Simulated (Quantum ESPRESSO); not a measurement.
# ZnO (zincite) under biaxial strain, [001] free, part 2 of 3

How do the gap, the valleys and the masses of ZnO (zincite) change in a film strained to its substrate, grown along [001]? The cell was relaxed beforehand at this level; its volume lies 3.4 % over that of the starting entry.

Quantum ESPRESSO 7.5; DFT PBE, scalar-relativistic, plane waves, PseudoDojo norm-conserving pseudopotentials, table sr-pbe-0.4.1-standard.

So far, gap (eV): step 4 (band edges, strain +0 %) 0.811; step 6 (strain -0.005) 0.806; step 8 (strain 0.005) 0.815.

## 9. Cell, strain -1 %

The cell differs from the one that the last finished run ended in (a 3.298 → 3.249 Å, b 3.298 → 3.249 Å, c 5.253 → 5.330 Å).

Contents of relax.in:

```
 &control
    calculation='relax',
    prefix='x',
    outdir='./tmp',
    pseudo_dir='./pseudo',
    tprnfor=.true.,
    tstress=.true.,
    forc_conv_thr=1.5d-04,
    etot_conv_thr=1.0d-06,
    nstep=40,
 /
 &system
    ibrav=0,
    nat=4,
    ntyp=2,
    ecutwfc=84.0,
    occupations='smearing',
    smearing='gaussian',
    degauss=0.001,
 /
 &electrons
    conv_thr=1.0d-10,
    mixing_beta=0.7,
    electron_maxstep=100,
 /
 &ions
 /
ATOMIC_SPECIES
 Zn     65.3800  Zn.upf
 O      15.9990  O.upf
CELL_PARAMETERS angstrom
     3.249090468    0.000000000    0.000000000
    -1.624545234    2.813794885    0.000000000
     0.000000000    0.000000000    5.330471964
ATOMIC_POSITIONS crystal
 Zn     0.333333333   0.666666667   0.499441738
 Zn     0.666666667   0.333333333  -0.000558262
 O      0.666666667   0.333333333   0.379568262
 O      0.333333333   0.666666667   0.879568262
K_POINTS automatic
 9 9 4 0 0 0
```

The run is started by

```sh
OMP_NUM_THREADS=1 mpirun -n 4 pw.x -nk 4 -in relax.in > relax.out
```

What it wrote:

```text
[banner, memory and clock lines left out]
Program PWSCF v.7.5

     Message from routine setup:
     using ibrav=0 with symmetry is DISCOURAGED, use correct ibrav instead

     G-vector sticks info

     bravais-lattice index     =            0
     lattice parameter (alat)  =       6.1399  a.u.
     unit-cell volume          =     328.8641 (a.u.)^3
     number of atoms/cell      =            4
     number of atomic types    =            2
[...]
(criteria: energy <  1.0E-06 Ry, force <  1.5E-04 Ry/Bohr)

     End of BFGS Geometry Optimization

     Final energy             =    -902.4189984446 Ry

     File ./tmp/x.bfgs deleted, as requested
Begin final coordinates

ATOMIC_POSITIONS (crystal)
[...]
O                0.6666666670        0.3333333330        0.3771476055
O                0.3333333330        0.6666666670        0.8771476055
End final coordinates

     XML data file, charge density, pseudopotentials, collected wavefunctions
[key lines of the parts left out:]
!    total energy              =    -902.41899844 Ry
the Fermi energy is     9.8822 ev
convergence has been achieved in   5 iterations
```

It took 87 s on 4 MPI ranks of Arm Neoverse V1, shared host; peak memory 0.19 GiB; 5.8 min of CPU time.

Step by step:

```tsv
step	energy less that of the first step (eV)	largest force (eV/Å)
1	0.0000	0.1398
2	-0.0014	0.1107
3	-0.0026	0.0773
4	-0.0036	0.0246
5	-0.0037	0.0012
6	-0.0037	0.0000
```

The atoms that moved most (Å):

```tsv
atom	dx	dy	dz	length
Zn1	0.000	0.000	0.013	0.013
O3	0.000	0.000	-0.013	0.013
O4	0.000	0.000	-0.013	0.013
Zn2	0.000	0.000	0.013	0.013
```

With a free strain of +0.99 %, built into this cell, the stress on the free axis is gone.

## 10. Band edges, strain -1 %

Contents of bands.in:

```
 &control
  verbosity = 'high'
    calculation='bands',
    prefix='x',
    outdir='./tmp',
    pseudo_dir='./pseudo',
 /
 &system
  nbnd = 36
    ibrav=0,
    nat=4,
    ntyp=2,
    ecutwfc=84.0,
    occupations='smearing',
    smearing='gaussian',
    degauss=0.001,
 /
 &electrons
  diago_full_acc = .true.
  diago_thr_init = 1.0d-9
    conv_thr=1.0d-10,
    mixing_beta=0.7,
    electron_maxstep=100,
 /
 ATOMIC_SPECIES
 Zn     65.3800  Zn.upf
 O      15.9990  O.upf
CELL_PARAMETERS angstrom
     3.249090468    0.000000000    0.000000000
    -1.624545234    2.813794885    0.000000000
     0.000000000    0.000000000    5.330471964
ATOMIC_POSITIONS crystal
 Zn     0.333333333   0.666666667   0.501862395
 Zn     0.666666667   0.333333333   0.001862394
 O      0.666666667   0.333333333   0.377147606
 O      0.333333333   0.666666667   0.877147606
K_POINTS crystal
 106
   0.000000000  0.000000000  0.000000000 1
   0.004136870 -0.002068435  0.000000000 1
   0.000000000  0.003582635  0.000000000 1
   0.000000000  0.000000000  0.006786968 1
   0.002925209  0.001070701  0.000000000 1
   0.002925209 -0.003995910  0.000000000 1
   0.002925209 -0.001462605  0.004799111 1
   0.002925209 -0.001462605 -0.004799111 1
      [... 98 more points cut here ...]
```

The run is started by

```sh
OMP_NUM_THREADS=1 mpirun -n 4 pw.x -nk 4 -in bands.in > bands.out
```

What it wrote:

```text
[banner, memory and clock lines left out]
Program PWSCF v.7.5

     Atomic positions and unit cell read from directory:
     ./tmp/x.save/

     Message from routine setup:
     using ibrav=0 with symmetry is DISCOURAGED, use correct ibrav instead

     G-vector sticks info

     bravais-lattice index     =            0
     lattice parameter (alat)  =       6.1399  a.u.
     unit-cell volume          =     328.8641 (a.u.)^3
     number of atoms/cell      =            4
     number of atomic types    =            2
     number of electrons       =        52.00
[...]
23.4948  23.4962  25.9099  27.4530

          k = 0.0000 0.0000 0.0041 (  4271 PWs)   bands (ev):

  -114.1483-114.1482 -68.3332 -68.3327 -68.3327 -68.3323 -68.3323 -68.3306
[...]
23.4957  23.4957  25.9108  27.4550

     [... levels at further points cut ...]
          k = 0.0090-0.0090-0.0090 (  4263 PWs)   bands (ev):

  -114.1483-114.1482 -68.3332 -68.3327 -68.3327 -68.3323 -68.3323 -68.3306
[...]
4.7576   4.7578   4.9460   4.9465   5.2235   8.5441   8.5471   9.1909
     9.2840   9.2961  10.1202  14.5734  17.3080  22.2886  22.3067  22.8857
    23.4835  23.4961  25.9117  27.4428

     XML data file, pseudopotentials, collected wavefunctions
```

Elapsed: 35 s, on 4 MPI ranks; peak memory 0.19 GiB.

Principal masses from central differences at 0.008 and 0.03 1/Å; none where several bands meet, where no mass tensor could be fitted or where the gap at the point is too small for a parabola; 0.04 and 0.08 1/Å away from Γ, extrapolated to zero step, since the plane-wave count jumps with k. Band extrema:

```tsv
band	point	k1	k2	k3	valleys in the zone	degeneracy	E - E_VBM (eV)	direct gap there (eV)	m1 (m_e)	m2 (m_e)	m3 (m_e)	DOS mass of one valley (m_e)	conductivity mass (m_e)	non-parabolicity (1/eV)
conduction	Γ	0	0	0	1	1	0.7998	0.7998	0.143	0.146	0.146	0.145	0.145	-
valence	Γ	0	0	0	1	2	0	0.7998	-	-	-	-	-	-
```

The gap is 0.800 eV, -11 meV against the first member of the series.

## 11. Cell, strain +1 %

The cell differs from the one that the last finished run ended in (a 3.249 → 3.315 Å, b 3.249 → 3.315 Å, c 5.330 → 5.227 Å).

Changes to relax.in since step 9:

```diff
@@ -31,5 +31,5 @@
 CELL_PARAMETERS angstrom
-     3.249090468    0.000000000    0.000000000
-    -1.624545234    2.813794885    0.000000000
-     0.000000000    0.000000000    5.330471964
+     3.314728659    0.000000000    0.000000000
+    -1.657364330    2.870639226    0.000000000
+     0.000000000    0.000000000    5.226958785
 ATOMIC_POSITIONS crystal
```

The run is started by

```sh
OMP_NUM_THREADS=1 mpirun -n 4 pw.x -nk 4 -in relax.in > relax.out
```

What it wrote:

```text
[banner, memory and clock lines left out]
Program PWSCF v.7.5

     Message from routine setup:
     using ibrav=0 with symmetry is DISCOURAGED, use correct ibrav instead

     G-vector sticks info

     bravais-lattice index     =            0
     lattice parameter (alat)  =       6.2639  a.u.
     unit-cell volume          =     335.6389 (a.u.)^3
     number of atoms/cell      =            4
     number of atomic types    =            2
[...]
(criteria: energy <  1.0E-06 Ry, force <  1.5E-04 Ry/Bohr)

     End of BFGS Geometry Optimization

     Final energy             =    -902.4190445743 Ry

     File ./tmp/x.bfgs deleted, as requested
Begin final coordinates

ATOMIC_POSITIONS (crystal)
[...]
O                0.6666666670        0.3333333330        0.3819429733
O                0.3333333330        0.6666666670        0.8819429733
End final coordinates

     XML data file, charge density, pseudopotentials, collected wavefunctions
[key lines of the parts left out:]
!    total energy              =    -902.41904457 Ry
the Fermi energy is     9.0999 ev
convergence has been achieved in   4 iterations
```

Elapsed: 88 s, on 4 MPI ranks; peak memory 0.19 GiB.

With a free strain of -0.97 %, built into this cell, the stress on the free axis is gone.

## 12. Band edges, strain +1 %

Contents of bands.in:

```
 &control
  verbosity = 'high'
    calculation='bands',
    prefix='x',
    outdir='./tmp',
    pseudo_dir='./pseudo',
 /
 &system
  nbnd = 36
    ibrav=0,
    nat=4,
    ntyp=2,
    ecutwfc=84.0,
    occupations='smearing',
    smearing='gaussian',
    degauss=0.001,
 /
 &electrons
  diago_full_acc = .true.
  diago_thr_init = 1.0d-9
    conv_thr=1.0d-10,
    mixing_beta=0.7,
    electron_maxstep=100,
 /
 ATOMIC_SPECIES
 Zn     65.3800  Zn.upf
 O      15.9990  O.upf
CELL_PARAMETERS angstrom
     3.314728659    0.000000000    0.000000000
    -1.657364330    2.870639226    0.000000000
     0.000000000    0.000000000    5.226958785
ATOMIC_POSITIONS crystal
 Zn     0.333333333   0.666666667   0.497067027
 Zn     0.666666667   0.333333333  -0.002932973
 O      0.666666667   0.333333333   0.381942973
 O      0.333333333   0.666666667   0.881942973
K_POINTS crystal
 106
   0.000000000  0.000000000  0.000000000 1
   0.004220444 -0.002110222  0.000000000 1
   0.000000000  0.003655011  0.000000000 1
   0.000000000  0.000000000  0.006655171 1
   0.002984304  0.001092331  0.000000000 1
   0.002984304 -0.004076635  0.000000000 1
   0.002984304 -0.001492152  0.004705916 1
   0.002984304 -0.001492152 -0.004705916 1
      [... 98 more points cut here ...]
```

The run is started by

```sh
OMP_NUM_THREADS=1 mpirun -n 4 pw.x -nk 4 -in bands.in > bands.out
```

What it wrote:

```text
[banner, memory and clock lines left out]
Program PWSCF v.7.5

     Atomic positions and unit cell read from directory:
     ./tmp/x.save/

     Message from routine setup:
     using ibrav=0 with symmetry is DISCOURAGED, use correct ibrav instead

     G-vector sticks info

     bravais-lattice index     =            0
     lattice parameter (alat)  =       6.2639  a.u.
     unit-cell volume          =     335.6389 (a.u.)^3
     number of atoms/cell      =            4
     number of atomic types    =            2
     number of electrons       =        52.00
[...]
22.7087  23.1336  25.1460  26.8166

          k = 0.0000 0.0000 0.0042 (  4331 PWs)   bands (ev):

  -114.4713-114.4712 -68.6584 -68.6558 -68.6508 -68.6508 -68.6503 -68.6503
[...]
22.7081  23.1313  25.1464  26.8186

     [... levels at further points cut ...]
          k = 0.0091-0.0091-0.0091 (  4331 PWs)   bands (ev):

  -114.4713-114.4712 -68.6584 -68.6558 -68.6508 -68.6508 -68.6503 -68.6503
[...]
4.4350   4.4352   4.6339   4.6346   4.9277   8.1786   8.1815   8.8638
     8.9148   8.9264   9.7686  13.9881  17.2042  21.4786  21.4961  22.6969
    22.7089  23.1256  25.1526  26.8062

     XML data file, pseudopotentials, collected wavefunctions
```

It took 37 s on 4 MPI ranks; peak memory 0.19 GiB.

Principal masses from central differences at 0.008 and 0.03 1/Å; none where several bands meet, where no mass tensor could be fitted or where the gap at the point is too small for a parabola; 0.04 and 0.08 1/Å away from Γ, extrapolated to zero step, since the plane-wave count jumps with k. Band extrema:

```tsv
band	point	k1	k2	k3	valleys in the zone	degeneracy	E - E_VBM (eV)	direct gap there (eV)	m1 (m_e)	m2 (m_e)	m3 (m_e)	DOS mass of one valley (m_e)	conductivity mass (m_e)	non-parabolicity (1/eV)
conduction	Γ	0	0	0	1	1	0.8176	0.8176	0.142	0.142	0.146	0.144	0.144	-
valence	Γ	0	0	0	1	2	0	0.8176	-	-	-	-	-	-
```

The gap is 0.818 eV, +6 meV against the first member of the series.

## 13. Cell, strain -1.5 %

The cell differs from the one that the last finished run ended in (a 3.315 → 3.233 Å, b 3.315 → 3.233 Å, c 5.227 → 5.356 Å).

Changes to relax.in since step 11:

```diff
@@ -31,5 +31,5 @@
 CELL_PARAMETERS angstrom
-     3.314728659    0.000000000    0.000000000
-    -1.657364330    2.870639226    0.000000000
-     0.000000000    0.000000000    5.226958785
+     3.232680920    0.000000000    0.000000000
+    -1.616340460    2.799583799    0.000000000
+     0.000000000    0.000000000    5.355612496
 ATOMIC_POSITIONS crystal
```

The run is started by

```sh
OMP_NUM_THREADS=1 mpirun -n 4 pw.x -nk 4 -in relax.in > relax.out
```

What it wrote:

```text
[banner, memory and clock lines left out]
Program PWSCF v.7.5

     Message from routine setup:
     using ibrav=0 with symmetry is DISCOURAGED, use correct ibrav instead

     G-vector sticks info

     bravais-lattice index     =            0
     lattice parameter (alat)  =       6.1089  a.u.
     unit-cell volume          =     327.0861 (a.u.)^3
     number of atoms/cell      =            4
     number of atomic types    =            2
[...]
(criteria: energy <  1.0E-06 Ry, force <  1.5E-04 Ry/Bohr)

     End of BFGS Geometry Optimization

     Final energy             =    -902.4183478084 Ry

     File ./tmp/x.bfgs deleted, as requested
Begin final coordinates

ATOMIC_POSITIONS (crystal)
[...]
O                0.6666666670        0.3333333330        0.3759461413
O                0.3333333330        0.6666666670        0.8759461413
End final coordinates

     XML data file, charge density, pseudopotentials, collected wavefunctions
[key lines of the parts left out:]
!    total energy              =    -902.41834781 Ry
the Fermi energy is    10.0885 ev
convergence has been achieved in   5 iterations
```

Run time: 91 s. Hardware: 4 MPI ranks; peak memory 0.19 GiB; 6.1 min of CPU time.

With a free strain of +1.47 %, built into this cell, the stress on the free axis is gone.

## 14. Band edges, strain -1.5 %

Contents of bands.in:

```
 &control
  verbosity = 'high'
    calculation='bands',
    prefix='x',
    outdir='./tmp',
    pseudo_dir='./pseudo',
 /
 &system
  nbnd = 36
    ibrav=0,
    nat=4,
    ntyp=2,
    ecutwfc=84.0,
    occupations='smearing',
    smearing='gaussian',
    degauss=0.001,
 /
 &electrons
  diago_full_acc = .true.
  diago_thr_init = 1.0d-9
    conv_thr=1.0d-10,
    mixing_beta=0.7,
    electron_maxstep=100,
 /
 ATOMIC_SPECIES
 Zn     65.3800  Zn.upf
 O      15.9990  O.upf
CELL_PARAMETERS angstrom
     3.232680920    0.000000000    0.000000000
    -1.616340460    2.799583799    0.000000000
     0.000000000    0.000000000    5.355612496
ATOMIC_POSITIONS crystal
 Zn     0.333333333   0.666666667   0.503063859
 Zn     0.666666667   0.333333333   0.003063859
 O      0.666666667   0.333333333   0.375946141
 O      0.333333333   0.666666667   0.875946141
K_POINTS crystal
 106
   0.000000000  0.000000000  0.000000000 1
   0.004115977 -0.002057989  0.000000000 1
   0.000000000  0.003564541  0.000000000 1
   0.000000000  0.000000000  0.006818978 1
   0.002910435  0.001065293  0.000000000 1
   0.002910435 -0.003975729  0.000000000 1
   0.002910435 -0.001455218  0.004821745 1
   0.002910435 -0.001455218 -0.004821745 1
      [... 98 more points cut here ...]
```

The run is started by

```sh
OMP_NUM_THREADS=1 mpirun -n 4 pw.x -nk 4 -in bands.in > bands.out
```

What it wrote:

```text
[banner, memory and clock lines left out]
Program PWSCF v.7.5

     Atomic positions and unit cell read from directory:
     ./tmp/x.save/

     Message from routine setup:
     using ibrav=0 with symmetry is DISCOURAGED, use correct ibrav instead

     G-vector sticks info

     bravais-lattice index     =            0
     lattice parameter (alat)  =       6.1089  a.u.
     unit-cell volume          =     327.0861 (a.u.)^3
     number of atoms/cell      =            4
     number of atomic types    =            2
     number of electrons       =        52.00
[...]
23.7042  23.7056  26.1057  27.6232

          k = 0.0000 0.0000 0.0041 (  4271 PWs)   bands (ev):

  -114.0641-114.0640 -68.2499 -68.2499 -68.2495 -68.2495 -68.2482 -68.2456
[...]
23.7051  23.7051  26.1068  27.6252

     [... levels at further points cut ...]
          k = 0.0089-0.0089-0.0089 (  4264 PWs)   bands (ev):

  -114.0641-114.0640 -68.2499 -68.2499 -68.2495 -68.2495 -68.2482 -68.2456
[...]
4.8416   4.8418   5.0279   5.0283   5.2990   8.6399   8.6429   9.2739
     9.3818   9.3940  10.2106  14.7288  17.3425  22.5026  22.5214  22.8457
    23.6927  23.7054  26.1063  27.6130

     XML data file, pseudopotentials, collected wavefunctions
```

It took 34 s on 4 MPI ranks; peak memory 0.19 GiB.

Principal masses from central differences at 0.008 and 0.03 1/Å; none where several bands meet, where no mass tensor could be fitted or where the gap at the point is too small for a parabola; 0.04 and 0.08 1/Å away from Γ, extrapolated to zero step, since the plane-wave count jumps with k. Band extrema:

```tsv
band	point	k1	k2	k3	valleys in the zone	degeneracy	E - E_VBM (eV)	direct gap there (eV)	m1 (m_e)	m2 (m_e)	m3 (m_e)	DOS mass of one valley (m_e)	conductivity mass (m_e)	non-parabolicity (1/eV)
conduction	Γ	0	0	0	1	1	0.7923	0.7923	0.142	0.146	0.146	0.145	0.145	-
valence	Γ	0	0	0	1	2	0	0.7923	-	-	-	-	-	-
```

The gap is 0.792 eV, -19 meV against the first member of the series.

## 15. Cell, strain +1.5 %

The cell differs from the one that the last finished run ended in (a 3.233 → 3.331 Å, b 3.233 → 3.331 Å, c 5.356 → 5.201 Å).

Changes to relax.in since step 13:

```diff
@@ -31,5 +31,5 @@
 CELL_PARAMETERS angstrom
-     3.232680920    0.000000000    0.000000000
-    -1.616340460    2.799583799    0.000000000
-     0.000000000    0.000000000    5.355612496
+     3.331138207    0.000000000    0.000000000
+    -1.665569104    2.884850311    0.000000000
+     0.000000000    0.000000000    5.200627478
 ATOMIC_POSITIONS crystal
```

The run is started by

```sh
OMP_NUM_THREADS=1 mpirun -n 4 pw.x -nk 4 -in relax.in > relax.out
```

What it wrote:

```text
[banner, memory and clock lines left out]
Program PWSCF v.7.5

     Message from routine setup:
     using ibrav=0 with symmetry is DISCOURAGED, use correct ibrav instead

     G-vector sticks info

     bravais-lattice index     =            0
     lattice parameter (alat)  =       6.2949  a.u.
     unit-cell volume          =     337.2627 (a.u.)^3
     number of atoms/cell      =            4
     number of atomic types    =            2
[...]
(criteria: energy <  1.0E-06 Ry, force <  1.5E-04 Ry/Bohr)

     End of BFGS Geometry Optimization

     Final energy             =    -902.4184435875 Ry

     File ./tmp/x.bfgs deleted, as requested
Begin final coordinates

ATOMIC_POSITIONS (crystal)
[...]
O                0.6666666670        0.3333333330        0.3831341698
O                0.3333333330        0.6666666670        0.8831341698
End final coordinates

     XML data file, charge density, pseudopotentials, collected wavefunctions
[key lines of the parts left out:]
!    total energy              =    -902.41844359 Ry
the Fermi energy is     8.9140 ev
convergence has been achieved in   4 iterations
```

It took 96 s on 4 MPI ranks; peak memory 0.19 GiB; 6.4 min of CPU time.

With a free strain of -1.47 %, built into this cell, the stress on the free axis is gone.

[end of part 2 of 3]

[Launcher and loader lines and one remark on files are left out of these logs.]

[Logs are printed without paths, hosts, clocks, repeated set-up lines and the standing remarks that a program may print on its own settings, such as how far it seeks lower states.]

[Hosts, paths, dates, database ids (printed as entryN), source tags and the programs' standing remarks are cut or masked in the printed files.]
